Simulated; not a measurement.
# Dielectric function and optical constants of HgS (Metacinnabar)

Aim: the dielectric function of HgS (Metacinnabar), and the optical constants that follow from it.

Calculated with an electronic-structure code; DFT, PBEsol, plane-wave PAW, default files, scalar-relativistic, independent-particle optical response without local fields.

### 1. The starting structure

It takes space group F-43m (No. 216, cubic). Conventional cell: a = 5.852 Å, b = 5.852 Å, c = 5.852 Å, α = 90.00°, β = 90.00°, γ = 90.00°. Nearest to Hg lie 4 S at 2.53 Å. Nearest to S lie 4 Hg at 2.53 Å. Farther neighbours and most contacts between anions are not listed.

### 2. Ground state and bands

The self-consistent density comes first; it also tells whether there is a gap, which decides the occupations and the need for a Drude term.

This step: DFT, PBEsol, plane-wave PAW, default files, scalar-relativistic, ground state.

The input, input.yaml:

```yaml
crystal:
  lattice:
    - [0.0, 2.92585, 2.92585]
    - [2.92585, 0.0, 2.92585]
    - [2.92585, 2.92585, 0.0]
  atoms:
    - { symbol: Hg, position: [0.0, 0.0, 0.0] }
    - { symbol: S, position: [0.75, 0.75, 0.75] }
kpoints:
  mp_grid: { grid: [7, 7, 7] }
  band_path:
    path:
      - [[0.0, 0.0, 0.0], [0.5, 0.0, 0.5], [0.5, 0.25, 0.75], [0.375, 0.375, 0.75], [0.0, 0.0, 0.0], [0.5, 0.5, 0.5], [0.625, 0.25, 0.625], [0.5, 0.25, 0.75], [0.5, 0.5, 0.5], [0.375, 0.375, 0.75]]
      - [[0.625, 0.25, 0.625], [0.5, 0.0, 0.5]]
    npoints: 5
scf:
  occupations: { method: fermi_dirac, width: 0.05 }
  n_extra_bands: 6
hamiltonian:
  xc: pbesol
  pseudopotentials: { kind: paw }
output:
  forces: true
  stress: true
  populations: true
  write_bands: true
```

Command:

```bash
$ dft run input.yaml --threads 4 --pin off --max-ram 8192MiB --backend cpu --events-out ev --progress --plain --runs-dir out
```

Numbers of over 12 decimals in the logs are rounded to 6 here.

Output:

```text
scf.n_extra_bands = 6 over 13 filled bands (N_el = 26.0): the run solves 19 bands
Engine: dft, x86_64-unknown-linux-gnu
Pseudopotentials: kind: paw
Pseudopotential: Hg, paw, valence charge 20, recommended cutoff 420 eV (normal), Hg.paw
Pseudopotential: S, paw, valence charge 6, recommended cutoff 420 eV (normal), S.paw
Functional definition: PBEsol
  exchange = pbesol_x
  correlation = pbesol_c
Crystal: 2 atoms, lattice volume = 50.094 Å³
Basis set: ecut = 420 eV, 941 PW (Γ), exchange–correlation on 60×60×60 points (8 copies of the dense FFT grid, shifted against one another)
Bands: 19, of which v1, the nominal top of the filled ones, is band 13 counted from 1 (12 counted from 0)
Symmetry: 24 space group operations
Space group: F-43m (ITA 216), of the structure as read, at distance tolerance 3.7e-5 Å
k-points: 20 of 343 (time reversal used)
Non-local potential: Hg, projectors of the file, l = 0: 3, l = 1: 2, l = 2: 2, l = 3: 1
Non-local potential: S, projectors of the file, l = 0: 2, l = 1: 2, l = 2: 2
PAW form: soft (Blöchl's): semilocal exchange-correlation on the pseudo side does not see the compensation charge
PAW frozen core: Hg, regenerated for the run's functional, and the local potential with it (the file was generated under x = pbe(κ = 0.804, μ = 0.219515), c = pbe(β = 0.066725))
PAW frozen core: S, regenerated for the run's functional, and the local potential with it (the file was generated under x = pbe(κ = 0.804, μ = 0.219515), c = pbe(β = 0.066725))
PAW one-centre angular grid: Hg, 590 points (default); XC on 64 Gauss nodes
PAW one-centre angular grid: S, 110 points (default); XC on 64 Gauss nodes
Initial density: superposition of atomic densities (neutral atoms: chi_scale 0, normalization atom), corrected by the library's trained network
Initial wavefunctions: pseudopotential atomic-orbital guess
Functional: x = pbesol(κ = 0.804, μ = 0.123457), c = pbesol(β = 0.046)
SCF iter   1: F=—  HF=-14553.278626 eV  |F-HF|=—  |Δ(HF+E_count)|=         —  Δρ=4.67e-3  dr2=1.74e-2  ethr=1.77e-3  ⟨swp⟩=5.8  Hψ=1887  notcnv=0  defer=4
preconditioner: auto → none  [insulator: Δε(μ)=0.813 eV  Ē_g=13.100 eV  σ=0.050 eV  W_gap=0.71  n_scr=14 (ndim 8)  ℏωp=22.3 eV  f_vac=0.120  D(μ)=0.09/eV (n_scr^D=0)  ε∞_Penn≈3.9]
SCF iter   2: F=—  HF=-14553.273919 eV  |F-HF|=—  |Δ(HF+E_count)|=   4.71e-3  Δρ=1.31e-3  dr2=8.59e-4  ethr=6.69e-5  ⟨swp⟩=2.3  Hψ=775  notcnv=0  defer=26
SCF iter   3: F=—  HF=-14553.273770 eV  |F-HF|=—  |Δ(HF+E_count)|=   1.49e-4  Δρ=6.10e-4  dr2=1.11e-4  ethr=3.30e-6  ⟨swp⟩=2.0  Hψ=509  notcnv=0  defer=26
SCF iter   4: F=—  HF=-14553.273778 eV  |F-HF|=—  |Δ(HF+E_count)|=   7.86e-6  Δρ=2.56e-4  dr2=1.81e-5  ethr=4.28e-7  ⟨swp⟩=2.7  Hψ=623  notcnv=0  defer=26
SCF iter   5: F=—  HF=-14553.273764 eV  |F-HF|=—  |Δ(HF+E_count)|=   1.38e-5  Δρ=2.97e-5  dr2=2.39e-7  ethr=6.96e-8  ⟨swp⟩=2.9  Hψ=546  notcnv=0  defer=26
SCF iter   6: F=-14553.273765 eV  HF=-14553.273765 eV  |F-HF|=8.15e-9  |Δ(HF+E_count)|=   3.18e-7  Δρ=3.31e-6  dr2=3.31e-9  ethr=3.85e-10  ⟨swp⟩=8.5  Hψ=1710  notcnv=0
SCF 1 converged in 6 iterations: F = -14553.273765 eV  dr2 = 3.31e-9
  greatest PAW one-centre occupation: 1.000 electrons in one spin orbital (limit 2), on the Hg atom at site 0 (counted from 0), in its partial waves of l = 0
NSCF: frozen V_eff on 52 k-points
SCF converged after 6 iterations
Free energy (F): -14553.273765 eV
Harris-Foulkes:  -14553.273765 eV  (|F-HF|=8.15e-9)
Internal energy: -14553.273003 eV  (E = F + TS)
E sigma→0 (E₀):  -14553.273384 eV
Entropy (-TS):   -0.000761 eV (-0.381 meV/atom)
Fermi energy:    8.265106 eV
--- Per-component energies (eV) ---
  E_band       = -496.748561
  E_kinetic    = 709.153865
  E_local      = -3430.555170  (includes V_loc(G=0)·N_el)
  E_nonlocal   = 105.450699
  E_hartree    = 1457.077174
  E_xc         = -314.160599
  E_vxc        = -347.895267  (∫ρ·V_xc dr)
  E_paw        = -10384.293372  (= ΣΔE_a)
  E_vpaw       = -447.059596  (= ΣTr[D̂ρ^β])
  E_aug_tail   = 0.000918  (compensation charges beyond the density's cutoff)
  E_ewald      = -2696.337119
  E_core_change = 0.390601  (= ΣΔE_core)
  E_smearing   = -0.000761  (= −TS)
  E_closure    = 0.000000  (closes the sum)
  Σ components = -14553.273765   (vs F -14553.273765, Δ=0.00e0)
--- Forces (eV/Å), atoms counted from 1 ---
  atom   1  Hg    -0.00000000     0.00000000     0.00000000
  atom   2  S      0.00000000    -0.00000000    -0.00000000
  max |Σ_I F_I| component: 2.73e-16 eV/Å
--- Stress (GPa, compression-positive) ---
        0.786244       0.000000      -0.000000
        0.000000       0.786244       0.000000
        0.000000       0.000000       0.786244
  P = ⅓ Tr σ = 0.7862 GPa (7.862 kbar)
--- Band table (eV; the first three rows and the last of 20) ---
  k-point 0: bands = [... 9 lower, 2.0143, 7.6683, 8.2200, 8.2200, 8.2200, 14.1195, 14.1195, 14.1195, ... 2 higher]
  k-point 1: bands = [... 9 lower, 2.0112, 6.4800, 8.0226, 8.0226, 9.0680, 13.6516, 14.3824, 14.3824, ... 2 higher]
  k-point 2: bands = [... 9 lower, 2.0285, 4.8029, 7.6021, 7.6021, 9.6298, 13.8399, 14.7783, 14.7783, ... 2 higher]
  k-point 19: bands = [... 9 lower, 2.6597, 3.1035, 5.2968, 6.1246, 11.8195, 13.2596, 15.0159, 16.2956, ... 2 higher]
--- Löwdin populations: 2 sites ---
  site symbol       q [e]
     0     Hg     18.8812
     1      S      6.8851
  spilling = 0.008989 (of n_electrons = 26.000000)
```

Wall time 2.4 s (4 threads of Intel Xeon at 2.50GHz (Skylake/Cascade Lake), shared host); peak memory 0.36 GiB.

In the SCF lines HF is the Harris–Foulkes energy and dr2 the Hartree energy of the density residual, in eV; the loop may stop once dr2 is under the threshold and the program's other checks hold. Hψ counts applications of the Hamiltonian.

Numbers from this step:

| Quantity | Value |
| --- | --- |
| free energy | -14553.2738 eV |
| Fermi energy | 8.265 eV |
| electrons | 26 |
| symmetry operations | 24 |
| pressure | 0.7862 GPa |
| volume | 50.09 Å³ |
| gap on the path | 0 eV |

There are states at the Fermi level within the smearing, so the occupations stay smeared and the carriers get a Drude term. The cell is left with a pressure of 0.8 GPa, as it stands unrelaxed at this level.

The electronic bands at the labelled points (eV, zero at the Fermi level; # counts the bands kept):

```
          point     #5     #6     #7     #8     #9   #10   #11    #12
              Γ  -6.25  -0.60  -0.04  -0.04  -0.04  5.85  5.85   5.85
0.60 of the way  -6.15  -3.40  -1.65  -1.65   2.72  3.60  8.00   8.03
              X  -5.82  -4.96  -2.41  -2.41   3.12  3.23  8.29  10.11
0.60 of the way  -5.59  -5.15  -2.75  -2.41   3.51  4.20  7.85   7.88
              W  -5.46  -5.25  -2.92  -2.41   3.74  5.13  6.58   7.65
0.60 of the way  -5.58  -5.20  -2.95  -2.12   3.43  4.67  7.37   8.06
              K  -5.61  -5.20  -2.97  -1.96   3.22  4.55  7.91   8.36
0.40 of the way  -6.15  -3.90  -2.17  -0.84   2.49  5.71  5.86   6.89
              Γ  -6.25  -0.60  -0.04  -0.04  -0.04  5.85  5.85   5.85
0.40 of the way  -6.25  -2.44  -0.40  -0.40   1.10  5.31  6.30   6.30
              L  -5.84  -5.63  -1.04  -1.04   1.46  6.60  6.60   6.74
0.60 of the way  -5.81  -5.23  -2.48  -1.51   2.85  5.23  7.10   7.46
              U  -5.61  -5.20  -2.97  -1.96   3.22  4.55  7.91   8.36
0.40 of the way  -5.58  -5.20  -2.95  -2.12   3.43  4.67  7.37   8.06
              W  -5.46  -5.25  -2.92  -2.41   3.74  5.13  6.58   7.65
0.40 of the way  -5.77  -5.16  -2.64  -1.75   3.18  5.31  6.36   8.22
              L  -5.84  -5.63  -1.04  -1.04   1.46  6.60  6.60   6.74
0.60 of the way  -5.81  -5.23  -2.48  -1.51   2.85  5.23  7.10   7.46
              K  -5.61  -5.20  -2.97  -1.96   3.22  4.55  7.91   8.36
      jump to U  -5.61  -5.20  -2.97  -1.96   3.22  4.55  7.91   8.36
0.40 of the way  -5.68  -5.09  -2.73  -2.24   3.19  3.84  8.10   9.12
              X  -5.82  -4.96  -2.41  -2.41   3.12  3.23  8.29  10.11
```

(Continued in part 2 of 2.)

[Logs are printed without paths, hosts, clocks, repeated set-up lines and the standing remarks that a program may print on its own settings, such as how far it seeks lower states.]

[Hosts, paths, dates, database ids (printed as entryN), source tags and the programs' standing remarks are cut or masked in the printed files.]
